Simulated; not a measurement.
**SiO2 (P3_121): Ni_Si, q = 0**

Aim: the structure, spin and electronic states of Ni_Si in SiO2 (P3_121) with charge 0. The model is a cell of 72 host atoms with 1 Si taken out and 1 Ni put in.

Calculated with an electronic-structure code; plane-wave PAW DFT, r2SCAN; relaxation and single points of a defect supercell.

**1. The starting structure**

The cell holds 72 atoms: 23 Si, 48 O and 1 Ni. Cell: a = 9.842 Å, b = 9.842 Å, c = 10.833 Å, α = 90.0°, β = 90.0°, γ = 120.0°. It derives from SiO2 (space group P3_121). Nearest the centre at fractional (0.266, 0.266, 0.500): Ni10 at 0.00 Å, O9 at 1.61 Å, O14 at 1.61 Å, O16 at 1.62 Å, O4 at 1.62 Å, Si30 at 3.06 Å, Si38 at 3.06 Å, Si12 at 3.06 Å.

Screening for the image-charge correction: ε∞ = (2.49, 2.49, 2.52), ε0 = (4.64, 4.64, 4.86), computed on the host (DFPT, PBEsol, on the r2SCAN cell), and a cell off the functional's own equilibrium shifts the ionic part.

The cell's shortest repeat is 9.8 Å.

**2. Relaxing the atoms, r2SCAN**

Each atom starts 0.05 Å or so off its site in a random direction: a symmetric start keeps its symmetry, and would miss off-centre moves and Jahn–Teller distortions. Forces are taken at one point at (¼, ¼, ¼).

File q0.relax/input.yaml:

```yaml
crystal:
  lattice:
    - [9.84220413, 0.0, 0.0]
    - [-4.92110207, 8.52359881, 0.0]
    - [0.0, 0.0, 10.83306953]
  atoms:
    - { symbol: Si, position: [0.26551436, 0.26551436, 0.0] }
    - { symbol: Si, position: [0.0, 0.23448564, 0.33333333] }
    - { symbol: Si, position: [0.23448564, 0.0, 0.16666667] }
    - { symbol: O, position: [0.13451903, 0.2066065, 0.39229212] }
    - { symbol: O, position: [0.2933935, 0.42791253, 0.05895878] }
    - { symbol: O, position: [0.07208747, 0.36548097, 0.22562545] }
    - { symbol: O, position: [0.2066065, 0.13451903, 0.10770788] }
    - { symbol: O, position: [0.36548097, 0.07208747, 0.27437455] }
    - { symbol: O, position: [0.42791253, 0.2933935, 0.44104122] }
    - { symbol: Ni, position: [0.26551436, 0.26551436, 0.5] }
    - { symbol: Si, position: [0.0, 0.23448564, 0.83333333] }
    - { symbol: Si, position: [0.23448564, 0.0, 0.66666667] }
    - { symbol: O, position: [0.13451903, 0.2066065, 0.89229212] }
    - { symbol: O, position: [0.2933935, 0.42791253, 0.55895878] }
    - { symbol: O, position: [0.07208747, 0.36548097, 0.72562545] }
    - { symbol: O, position: [0.2066065, 0.13451903, 0.60770788] }
    - { symbol: O, position: [0.36548097, 0.07208747, 0.77437455] }
    - { symbol: O, position: [0.42791253, 0.2933935, 0.94104122] }
    - { symbol: Si, position: [0.26551436, 0.76551436, 0.0] }
    - { symbol: Si, position: [0.0, 0.73448564, 0.33333333] }
    - { symbol: Si, position: [0.23448564, 0.5, 0.16666667] }
    - { symbol: O, position: [0.13451903, 0.7066065, 0.39229212] }
    - { symbol: O, position: [0.2933935, 0.92791253, 0.05895878] }
    - { symbol: O, position: [0.07208747, 0.86548097, 0.22562545] }
    - { symbol: O, position: [0.2066065, 0.63451903, 0.10770788] }
    - { symbol: O, position: [0.36548097, 0.57208747, 0.27437455] }
    - { symbol: O, position: [0.42791253, 0.7933935, 0.44104122] }
    - { symbol: Si, position: [0.26551436, 0.76551436, 0.5] }
    - { symbol: Si, position: [0.0, 0.73448564, 0.83333333] }
    - { symbol: Si, position: [0.23448564, 0.5, 0.66666667] }
    - { symbol: O, position: [0.13451903, 0.7066065, 0.89229212] }
    - { symbol: O, position: [0.2933935, 0.92791253, 0.55895878] }
    - { symbol: O, position: [0.07208747, 0.86548097, 0.72562545] }
    - { symbol: O, position: [0.2066065, 0.63451903, 0.60770788] }
    - { symbol: O, position: [0.36548097, 0.57208747, 0.77437455] }
    - { symbol: O, position: [0.42791253, 0.7933935, 0.94104122] }
    - { symbol: Si, position: [0.76551436, 0.26551436, 0.0] }
    - { symbol: Si, position: [0.5, 0.23448564, 0.33333333] }
    - { symbol: Si, position: [0.73448564, 0.0, 0.16666667] }
    - { symbol: O, position: [0.63451903, 0.2066065, 0.39229212] }
    - { symbol: O, position: [0.7933935, 0.42791253, 0.05895878] }
    - { symbol: O, position: [0.57208747, 0.36548097, 0.22562545] }
    - { symbol: O, position: [0.7066065, 0.13451903, 0.10770788] }
    - { symbol: O, position: [0.86548097, 0.07208747, 0.27437455] }
    - { symbol: O, position: [0.92791253, 0.2933935, 0.44104122] }
    - { symbol: Si, position: [0.76551436, 0.26551436, 0.5] }
    - { symbol: Si, position: [0.5, 0.23448564, 0.83333333] }
    - { symbol: Si, position: [0.73448564, 0.0, 0.66666667] }
    - { symbol: O, position: [0.63451903, 0.2066065, 0.89229212] }
    - { symbol: O, position: [0.7933935, 0.42791253, 0.55895878] }
    - { symbol: O, position: [0.57208747, 0.36548097, 0.72562545] }
    - { symbol: O, position: [0.7066065, 0.13451903, 0.60770788] }
    - { symbol: O, position: [0.86548097, 0.07208747, 0.77437455] }
    - { symbol: O, position: [0.92791253, 0.2933935, 0.94104122] }
    - { symbol: Si, position: [0.76551436, 0.76551436, 0.0] }
    - { symbol: Si, position: [0.5, 0.73448564, 0.33333333] }
    - { symbol: Si, position: [0.73448564, 0.5, 0.16666667] }
    - { symbol: O, position: [0.63451903, 0.7066065, 0.39229212] }
    - { symbol: O, position: [0.7933935, 0.92791253, 0.05895878] }
    - { symbol: O, position: [0.57208747, 0.86548097, 0.22562545] }
    - { symbol: O, position: [0.7066065, 0.63451903, 0.10770788] }
    - { symbol: O, position: [0.86548097, 0.57208747, 0.27437455] }
    - { symbol: O, position: [0.92791253, 0.7933935, 0.44104122] }
    - { symbol: Si, position: [0.76551436, 0.76551436, 0.5] }
    - { symbol: Si, position: [0.5, 0.73448564, 0.83333333] }
    - { symbol: Si, position: [0.73448564, 0.5, 0.66666667] }
    - { symbol: O, position: [0.63451903, 0.7066065, 0.89229212] }
    - { symbol: O, position: [0.7933935, 0.92791253, 0.55895878] }
    - { symbol: O, position: [0.57208747, 0.86548097, 0.72562545] }
    - { symbol: O, position: [0.7066065, 0.63451903, 0.60770788] }
    - { symbol: O, position: [0.86548097, 0.57208747, 0.77437455] }
    - { symbol: O, position: [0.92791253, 0.7933935, 0.94104122] }
  host:
    repeats: [2, 2, 2]
    atoms:
      - { symbol: Si, position: [0.53102872, 0.53102872, 0.0] }
      - { symbol: Si, position: [0.0, 0.46897128, 0.66666667] }
      # ... 7 more atoms of the perfect host
basis:
  ecutwfc: 500
  xc_grid: 2
hamiltonian:
  xc: r2scan
  pseudopotentials: { kind: paw, paw: { folder: soft_1 } }
kpoints:
  mp_grid: { grid: [1, 1, 1], shift: [0.25, 0.25, 0.25] }
scf:
  occupations: { method: fixed }
  max_iter: 80
output:
  forces: true
  charged_corrections:
    epsilon: [2.49, 2.49, 2.52]
    static_epsilon: [4.64, 4.64, 4.86]
    defect_position: [0.265514, 0.265514, 0.5]
relax:
  f_tol: 0.02
  max_steps: 80
  random_displacement: { amplitude: 0.05, seed: 3707 }
checkpoint:
  write: "../q0.relax.run"
  compress: false
  write_wavefunctions: true
  write_every: 100000
```

Started as:

```bash
$ dft run input.yaml --threads 4 --pin off --max-ram 15073MiB --backend cpu --events-out ev --progress --plain --runs-dir out
```

Numbers of over 12 decimals in the logs are rounded to 6 here.

Output:

```text
[... repeated set-up lines and file paths are left out, and long positions are rounded to six places ...]
Engine: dft, aarch64-unknown-linux-gnu
Pseudopotentials: kind: paw
Pseudopotential: Si, paw, valence charge 4, recommended cutoff 500 eV (meta_gga), soft_1/Si.paw
Pseudopotential: O, paw, valence charge 6, recommended cutoff 500 eV (meta_gga), soft_1/O.paw
Pseudopotential: Ni, paw, valence charge 18, recommended cutoff 500 eV (meta_gga), soft_1/Ni.paw
Functional definition: r2SCAN
  parameter k0 = 0.174
  parameter k1 = 0.065
  parameter a1 = 4.9479
  exchange = r2scan_x(k0 = k0, k1 = k1, a1 = a1)
  correlation = r2scan_c
Crystal: 72 atoms, lattice volume = 908.797 Å³
Basis set: ecut = 500 eV, 23025 PW (Γ), exchange–correlation on 144×144×160 points (8 copies of the dense FFT grid, shifted against one another)
Bands: 271, of which v1, the nominal top of the filled ones, is band 199 counted from 1 (198 counted from 0)
Symmetry: 1 space group operations
k-points: 1
Non-local potential: Si, projectors of the file, l = 0: 2, l = 1: 2, l = 2: 1
Non-local potential: O, projectors of the file, l = 0: 2, l = 1: 2, l = 2: 1
Non-local potential: Ni, projectors of the file, l = 0: 3, l = 1: 2, l = 2: 3, l = 3: 1
PAW form: soft (Blöchl's): semilocal exchange-correlation on the pseudo side does not see the compensation charge
PAW frozen core: Si, regenerated for the run's functional (the file was generated under x = pbe(κ = 0.804, μ = 0.219515), c = pbe(β = 0.066725))
PAW frozen core: O, regenerated for the run's functional (the file was generated under x = pbe(κ = 0.804, μ = 0.219515), c = pbe(β = 0.066725))
PAW frozen core: Ni, regenerated for the run's functional (the file was generated under x = pbe(κ = 0.804, μ = 0.219515), c = pbe(β = 0.066725))
PAW one-centre angular grid: Si, 302 points (default); XC on 160 Gauss nodes
PAW one-centre angular grid: O, 302 points (default); XC on 160 Gauss nodes
PAW one-centre angular grid: Ni, 590 points (default); XC on 160 Gauss nodes
Initial density: superposition of atomic densities (chi_scale 0.1, normalization cell, long waves kept (reshape's long-wave potential 0.51 eV rms))
Initial wavefunctions: pseudopotential atomic-orbital guess
Functional: x = r2scan, c = r2scan; τ floored in thin density (d = 2e-4 eV/Å³)
SCF iter   1: F=—  HF=-47962.152640 eV  |F-HF|=—  |Δ(HF+E_count)|=         —  Δρ=1.72e-1  dr2=3.05e2  dr2_τ=1.53e1  ethr=3.10e-3  ⟨swp⟩=4.0  Hψ=979  notcnv=0  defer=70
preconditioner: auto → Resta (q_TF=auto, 2.378 Å⁻¹)  ε∞=2.6  [insulator: Δε(μ)=0.021 eV  Ē_g=19.078 eV  n_scr=212 (ndim 8)  ℏωp=24.3 eV  f_vac=0.007  ε∞_Penn≈2.6]
SCF iter   2: F=—  HF=-47976.372838 eV  |F-HF|=—  |Δ(HF+E_count)|=    1.42e1  Δρ=2.95e-1  dr2=8.10e2  dr2_τ=6.51e0  ethr=3.10e-3  ⟨swp⟩=5.0  Hψ=692  notcnv=0  defer=70  recentre
SCF iter   3: F=—  HF=-47927.260663 eV  |F-HF|=—  |Δ(HF+E_count)|=    4.91e1  Δρ=1.15e-1  dr2=1.21e2  dr2_τ=2.03e0  ethr=3.10e-3  ⟨swp⟩=3.0  Hψ=680  notcnv=0  defer=70
SCF iter   4: F=—  HF=-47914.421959 eV  |F-HF|=—  |Δ(HF+E_count)|=    1.28e1  Δρ=3.87e-2  dr2=8.95e0  dr2_τ=9.54e-1  ethr=3.10e-3  ⟨swp⟩=5.0  Hψ=492  notcnv=0  defer=70
SCF iter   5: F=—  HF=-47914.367300 eV  |F-HF|=—  |Δ(HF+E_count)|=   5.47e-2  Δρ=3.30e-2  dr2=4.22e0  dr2_τ=4.56e-1  ethr=2.25e-3  ⟨swp⟩=2.0  Hψ=380  notcnv=0  defer=70
SCF iter   6: F=—  HF=-47914.511774 eV  |F-HF|=—  |Δ(HF+E_count)|=   1.44e-1  Δρ=2.20e-2  dr2=2.11e0  dr2_τ=2.36e-1  ethr=1.06e-3  ⟨swp⟩=2.0  Hψ=406  notcnv=0  defer=70
SCF iter   7: F=—  HF=-47914.488044 eV  |F-HF|=—  |Δ(HF+E_count)|=   2.37e-2  Δρ=1.38e-2  dr2=6.62e-1  dr2_τ=4.75e-2  ethr=5.31e-4  ⟨swp⟩=2.0  Hψ=284  notcnv=0  defer=70
SCF iter   8: F=—  HF=-47914.516422 eV  |F-HF|=—  |Δ(HF+E_count)|=   2.84e-2  Δρ=6.92e-3  dr2=1.82e-1  dr2_τ=1.30e-2  ethr=1.66e-4  ⟨swp⟩=3.0  Hψ=307  notcnv=0  defer=70
SCF iter   9: F=—  HF=-47914.514382 eV  |F-HF|=—  |Δ(HF+E_count)|=   2.04e-3  Δρ=3.66e-3  dr2=5.34e-2  dr2_τ=2.41e-3  ethr=4.58e-5  ⟨swp⟩=3.0  Hψ=407  notcnv=0  defer=70
SCF iter  10: F=—  HF=-47914.522768 eV  |F-HF|=—  |Δ(HF+E_count)|=   8.39e-3  Δρ=5.50e-3  dr2=7.31e-2  dr2_τ=3.24e-3  ethr=1.34e-5  ⟨swp⟩=3.0  Hψ=482  notcnv=0  defer=70
SCF iter  11: F=—  HF=-47914.518986 eV  |F-HF|=—  |Δ(HF+E_count)|=   3.78e-3  Δρ=1.83e-3  dr2=2.18e-2  dr2_τ=1.88e-3  ethr=1.34e-5  ⟨swp⟩=3.0  Hψ=322  notcnv=0  defer=70
SCF iter  12: F=—  HF=-47914.516462 eV  |F-HF|=—  |Δ(HF+E_count)|=   2.52e-3  Δρ=1.18e-3  dr2=3.83e-3  dr2_τ=1.88e-4  ethr=5.48e-6  ⟨swp⟩=2.0  Hψ=331  notcnv=0  defer=70
SCF iter  13: F=—  HF=-47914.516821 eV  |F-HF|=—  |Δ(HF+E_count)|=   3.59e-4  Δρ=4.11e-4  dr2=6.62e-4  dr2_τ=3.39e-5  ethr=9.62e-7  ⟨swp⟩=2.0  Hψ=337  notcnv=0  defer=67
SCF iter  14: F=—  HF=-47914.516810 eV  |F-HF|=—  |Δ(HF+E_count)|=   1.03e-5  Δρ=3.21e-4  dr2=5.03e-4  dr2_τ=2.36e-5  ethr=1.66e-7  ⟨swp⟩=2.0  Hψ=406  notcnv=0  defer=68
SCF iter  15: F=—  HF=-47914.516768 eV  |F-HF|=—  |Δ(HF+E_count)|=   4.21e-5  Δρ=1.61e-4  dr2=1.08e-4  dr2_τ=3.82e-6  ethr=1.26e-7  ⟨swp⟩=2.0  Hψ=406  notcnv=0  defer=68
SCF iter  16: F=—  HF=-47914.516761 eV  |F-HF|=—  |Δ(HF+E_count)|=   6.99e-6  Δρ=4.53e-5  dr2=1.23e-5  dr2_τ=1.01e-6  ethr=2.70e-8  ⟨swp⟩=2.0  Hψ=404  notcnv=0  defer=68
SCF iter  17: F=-47914.516760 eV  HF=-47914.516761 eV  |F-HF|=7.25e-7  |Δ(HF+E_count)|=   6.14e-7  Δρ=2.01e-5  dr2=2.13e-6  dr2_τ=8.21e-8  ethr=2.51e-9  ⟨swp⟩=4.0  Hψ=772  notcnv=0
SCF 1 converged in 17 iterations: F = -47914.516760 eV  dr2 = 2.13e-6
  greatest PAW one-centre occupation: 1.002 electrons in one spin orbital (limit 2), on the Ni atom at site 9 (counted from 0), in its partial waves of l = 0
relax step   1: F+E_penalty+E_count = -47914.51676005 eV  Δ(F+E_penalty+E_count) = +0.000e0 eV  max|allowed force component| = 5.542e0 eV/Å  Δτ_max = 0.0000 Å  (17 SCF iters, dr2 threshold 1.00e-5 eV, accepted)
[... the SCF cycles and remarks between the steps are left out from here to the last step ...]
relax step   2: F+E_penalty+E_count = -47917.03758831 eV  Δ(F+E_penalty+E_count) = -2.521e0 eV  max|allowed force component| = 2.919e0 eV/Å  Δτ_max = 0.0977 Å  (8 SCF iters, dr2 threshold 1.00e-4 eV, accepted)
relax step   3: F+E_penalty+E_count = -47918.42201976 eV  Δ(F+E_penalty+E_count) = -1.384e0 eV  max|allowed force component| = 1.079e0 eV/Å  Δτ_max = 0.2000 Å  (9 SCF iters, dr2 threshold 1.00e-4 eV, accepted)
relax step   4: F+E_penalty+E_count = -47918.59926219 eV  Δ(F+E_penalty+E_count) = -1.772e-1 eV  max|allowed force component| = 3.931e-1 eV/Å  Δτ_max = 0.0753 Å  (8 SCF iters, dr2 threshold 1.00e-4 eV, accepted)
relax step   5: F+E_penalty+E_count = -47918.63347884 eV  Δ(F+E_penalty+E_count) = -3.422e-2 eV  max|allowed force component| = 5.791e-1 eV/Å  Δτ_max = 0.2000 Å  (9 SCF iters, dr2 threshold 2.05e-5 eV, accepted)
relax step   6: F+E_penalty+E_count = -47918.67387698 eV  Δ(F+E_penalty+E_count) = -4.040e-2 eV  max|allowed force component| = 3.036e-1 eV/Å  Δτ_max = 0.1853 Å  (9 SCF iters, dr2 threshold 4.45e-5 eV, accepted)
relax step   7: F+E_penalty+E_count = -47918.69534546 eV  Δ(F+E_penalty+E_count) = -2.147e-2 eV  max|allowed force component| = 8.821e-2 eV/Å  Δτ_max = 0.0828 Å  (7 SCF iters, dr2 threshold 2.53e-5 eV, accepted)
relax step   8: F+E_penalty+E_count = -47918.68485263 eV  Δ(F+E_penalty+E_count) = +1.049e-2 eV  max|allowed force component| = 2.551e-1 eV/Å  Δτ_max = 0.0794 Å  (11 SCF iters, dr2 threshold 6.57e-7 eV, rejected (line search))
SCF iter   1: F=—  HF=-47918.574834 eV  |F-HF|=—  |Δ(HF+E_count)|=         —  Δρ=5.91e-3  dr2=1.44e-1  dr2_τ=8.91e-1  ethr=3.00e-4  ⟨swp⟩=5.0  Hψ=611  notcnv=0  defer=70
SCF iter   2: F=—  HF=-47918.704027 eV  |F-HF|=—  |Δ(HF+E_count)|=   1.29e-1  Δρ=4.20e-3  dr2=8.60e-2  dr2_τ=6.77e-3  ethr=3.61e-5  ⟨swp⟩=3.0  Hψ=482  notcnv=0  defer=70
SCF iter   3: F=—  HF=-47918.712485 eV  |F-HF|=—  |Δ(HF+E_count)|=   8.46e-3  Δρ=4.53e-3  dr2=1.35e-1  dr2_τ=3.52e-3  ethr=2.16e-5  ⟨swp⟩=3.0  Hψ=410  notcnv=0  defer=70
SCF iter   4: F=—  HF=-47918.705609 eV  |F-HF|=—  |Δ(HF+E_count)|=   6.88e-3  Δρ=2.29e-3  dr2=3.30e-2  dr2_τ=1.28e-3  ethr=2.16e-5  ⟨swp⟩=3.0  Hψ=482  notcnv=0  defer=70
SCF iter   5: F=—  HF=-47918.703755 eV  |F-HF|=—  |Δ(HF+E_count)|=   1.85e-3  Δρ=5.51e-4  dr2=1.27e-3  dr2_τ=9.74e-5  ethr=8.29e-6  ⟨swp⟩=3.0  Hψ=410  notcnv=0  defer=70
SCF iter   6: F=—  HF=-47918.704109 eV  |F-HF|=—  |Δ(HF+E_count)|=   3.55e-4  Δρ=1.60e-4  dr2=1.63e-4  dr2_τ=1.68e-5  ethr=3.19e-7  ⟨swp⟩=2.0  Hψ=408  notcnv=0  defer=65
SCF iter   7: F=—  HF=-47918.704118 eV  |F-HF|=—  |Δ(HF+E_count)|=   8.48e-6  Δρ=5.70e-5  dr2=2.14e-5  dr2_τ=1.29e-6  ethr=4.11e-8  ⟨swp⟩=2.0  Hψ=406  notcnv=0  defer=64
SCF iter   8: F=—  HF=-47918.704906 eV  |F-HF|=—  |Δ(HF+E_count)|=   7.88e-4  Δρ=4.43e-5  dr2=1.72e-5  dr2_τ=1.34e-6  ethr=5.37e-9  ⟨swp⟩=3.0  Hψ=406  notcnv=0  defer=64
SCF iter   9: F=—  HF=-47918.704904 eV  |F-HF|=—  |Δ(HF+E_count)|=   1.59e-6  Δρ=1.48e-5  dr2=1.66e-6  dr2_τ=1.72e-7  ethr=4.33e-9  ⟨swp⟩=2.0  Hψ=403  notcnv=0  defer=64
SCF iter  10: F=—  HF=-47918.704904 eV  |F-HF|=—  |Δ(HF+E_count)|=   1.54e-7  Δρ=4.15e-6  dr2=1.06e-7  dr2_τ=8.09e-9  ethr=4.16e-10  ⟨swp⟩=2.0  Hψ=406  notcnv=0  defer=64
SCF iter  11: F=-47918.704904 eV  HF=-47918.704904 eV  |F-HF|=2.24e-8  |Δ(HF+E_count)|=   7.52e-8  Δρ=2.16e-6  dr2=3.91e-8  dr2_τ=2.59e-9  ethr=2.51e-11  ⟨swp⟩=4.0  Hψ=872  notcnv=0
SCF 9 converged in 11 iterations: F = -47918.704904 eV  dr2 = 3.91e-8
relax step   9: F+E_penalty+E_count = -47918.70490422 eV  Δ(F+E_penalty+E_count) = -9.559e-3 eV  max|allowed force component| = 1.685e-2 eV/Å  Δτ_max = 0.0370 Å  (11 SCF iters, accepted)
NSCF: frozen V_eff on 1 k-points
the band table was solved once a step of the walk had ended and its energy, with any forces and stress, was formed, with the checks that follow a solve (1378 applications of the Hamiltonian). They found nothing against the state; [...]
iter 1 solved again at ethr=9.71e-12 eV; its pass at ethr=3.10e-3 eV (dr2=3.86e-8 eV) is discarded
SCF iter   1: F=—  HF=-47918.704904 eV  |F-HF|=—  |Δ(HF+E_count)|=         —  Δρ=2.16e-6  dr2=3.91e-8  dr2_τ=2.59e-9  ethr=9.71e-12  ⟨swp⟩=2.0  Hψ=754  notcnv=0
SCF iter   2: F=-47918.704904 eV  HF=-47918.704904 eV  |F-HF|=2.46e-8  |Δ(HF+E_count)|=   2.75e-9  Δρ=2.06e-6  dr2=3.28e-8  dr2_τ=2.98e-9  ethr=9.71e-12  ⟨swp⟩=4.0  Hψ=785  notcnv=0
SCF 10 converged in 2 iterations: F = -47918.704904 eV  dr2 = 3.28e-8
NSCF: frozen V_eff on 1 k-points
the band table was solved once a step of the walk had ended and its energy, with any forces and stress, was formed, with the checks that follow a solve (954 applications of the Hamiltonian). They found nothing against the state; [...]
SCF converged after 2 iterations
Free energy (F): -47918.704904 eV
Harris-Foulkes:  -47918.704904 eV  (|F-HF|=2.46e-8)
Internal energy: -47918.704904 eV  (E = F + TS)
E sigma→0 (E₀):  -47918.704904 eV
Fermi energy:    2.980907 eV
--- Per-component energies (eV) ---
  E_band       = -2493.449330
  E_kinetic    = 9672.919050
  E_local      = -29042.261020  (includes V_loc(G=0)·N_el)
  E_nonlocal   = 2853.301743
  E_hartree    = 11409.857003
  E_xc         = -4772.397085
  E_vxc        = -6324.414576  (∫ρ·V_xc dr)
  E_paw        = -21539.715539  (= ΣΔE_a)
  E_vpaw       = -2869.780952  (= ΣTr[D̂ρ^β])
  E_aug_tail   = 0.014026  (compensation charges beyond the density's cutoff)
  E_vtau       = 397.066189  (kinetic-family band-sum trace: ∫τ·v_τ [+ j·A + Jᵃ·Aᵃ] dr)
  E_ewald      = -16496.831879
  E_core_change = -3.591203  (= ΣΔE_core)
  E_smearing   = -0.000000  (= −TS)
  E_closure    = 0.000000  (closes the sum)
  Σ components = -47918.704904   (vs F -47918.704904, Δ=0.00e0)
--- Forces (eV/Å), atoms counted from 1 ---
  atom   1  Si     0.00160913     0.00168178    -0.00000452
  atom   2  Si    -0.01020862     0.00292606     0.00678929
  [... 1 atom left out ...]
  atom   4  O     -0.00028862    -0.00805977    -0.00920770
  [... 4 atoms left out ...]
  atom   9  O     -0.00039890     0.00310159    -0.00871750
  atom  10  Ni     0.00597607     0.00404210     0.00536983
  [... 1 atom left out ...]
  atom  12  Si     0.01031601    -0.00689175    -0.00760651
  [... 1 atom left out ...]
  atom  14  O      0.00432272     0.00415147     0.00873769
  [... 1 atom left out ...]
  atom  16  O     -0.00834797    -0.00712729     0.00533954
  [... 13 atoms left out ...]
  atom  30  Si     0.00651961    -0.00827029    -0.01661493
  [... 1 atom left out ...]
  atom  32  O      0.00261286     0.00416255     0.00371305
  [... 5 atoms left out ...]
  atom  38  Si    -0.01461428     0.00378012     0.01479981
  [... 34 atoms left out ...]
  max |Σ_I F_I| component: 2.00e-3 eV/Å
--- Band table (eV) ---
  k-point 0: bands = ["-105.1897", "-64.3945", "-63.9418", "-63.8184", [... 263 left out ...] "14.9026", "14.9717", "15.0226", "15.0736"]
--- Relaxed structure (9 steps of the walk, 8 accepted, 0 SCFs on fresh bases) ---
  F+E_penalty+E_count = -47918.70490422 eV   max|allowed force component| = 1.685e-2 eV/Å
  atoms:
    - { symbol: Si, position: [0.267974, 0.268269, -0.000456] }
    - { symbol: Si, position: [0.011264, 0.232795, 0.334617] }
    [... 1 atom left out ...]
    - { symbol: O, position: [0.156543, 0.204518, 0.375824] }
    [... 4 atoms left out ...]
    - { symbol: O, position: [0.445163, 0.265756, 0.450263] }
    - { symbol: Ni, position: [0.287648, 0.287820, 0.499477] }
    [... 1 atom left out ...]
    - { symbol: Si, position: [0.232500, 0.011577, 0.664603] }
    [... 1 atom left out ...]
    - { symbol: O, position: [0.265326, 0.445306, 0.548394] }
    [... 1 atom left out ...]
    - { symbol: O, position: [0.204768, 0.157252, 0.623500] }
    [... 13 atoms left out ...]
    - { symbol: Si, position: [0.219713, 0.510118, 0.669416] }
    [... 1 atom left out ...]
    - { symbol: O, position: [0.282015, 0.939591, 0.550562] }
    [... 5 atoms left out ...]
    - { symbol: Si, position: [0.509961, 0.219799, 0.329415] }
    [... 34 atoms left out ...]
```

Elapsed: 3.7 min, on 4 threads of Arm Neoverse V1, shared host; peak memory 2.2 GiB; 14 min of CPU time.

Relaxation path:

```csv
step,energy less that of the first step (eV),largest force component (eV/Å)
1,0.0000,5.5424
2,-2.5208,2.9187
3,-3.9053,1.0794
4,-4.0825,0.3931
5,-4.1167,0.5791
6,-4.1571,0.3036
7,-4.1786,0.0882
8,-4.1681,0.2551
9,-4.1881,0.0169
```

Relaxation step 8 was tried and not accepted.

The atoms that moved most (Å, from the sites as typed, ahead of the random displacement, the mean shift of all atoms taken out):

```csv
atom,dx,dy,dz,length
O14,-0.360,0.147,-0.109,0.404
O9,0.308,-0.237,0.105,0.402
O16,-0.128,0.192,0.176,0.291
O4,0.229,-0.019,-0.173,0.288
O40,0.230,-0.052,-0.133,0.271
O34,-0.157,0.173,0.133,0.269
Ni10,0.110,0.189,0.000,0.218
Si38,0.172,-0.127,-0.037,0.217
```

The largest force component ends at 0.0169 eV/Å, within the tolerance of 0.02 eV/Å. The energy fell by 4.19 eV, counted from the randomly displaced start.

Neighbours of Ni10 at the end:

```
atom  distance (Å)
  O9         1.753
 O14         1.753
  O4         1.753
 O16         1.753
 Si2         3.067
Si12         3.068
Si30         3.176
Si38         3.177
```

[end of part 1 of 2]

[Logs are printed without paths, hosts, clocks, repeated set-up lines and the standing remarks that a program may print on its own settings, such as how far it seeks lower states.]

[Hosts, paths, dates, database ids (printed as entryN), source tags and the programs' standing remarks are cut or masked in the printed files.]

[A defect's name tells the site on which it was built; relaxed atoms can leave that site.]

[For some hosts the program warned that the k-mesh of the response run may be too coarse for force constants and the static dielectric constant; such warnings are not shown here.]
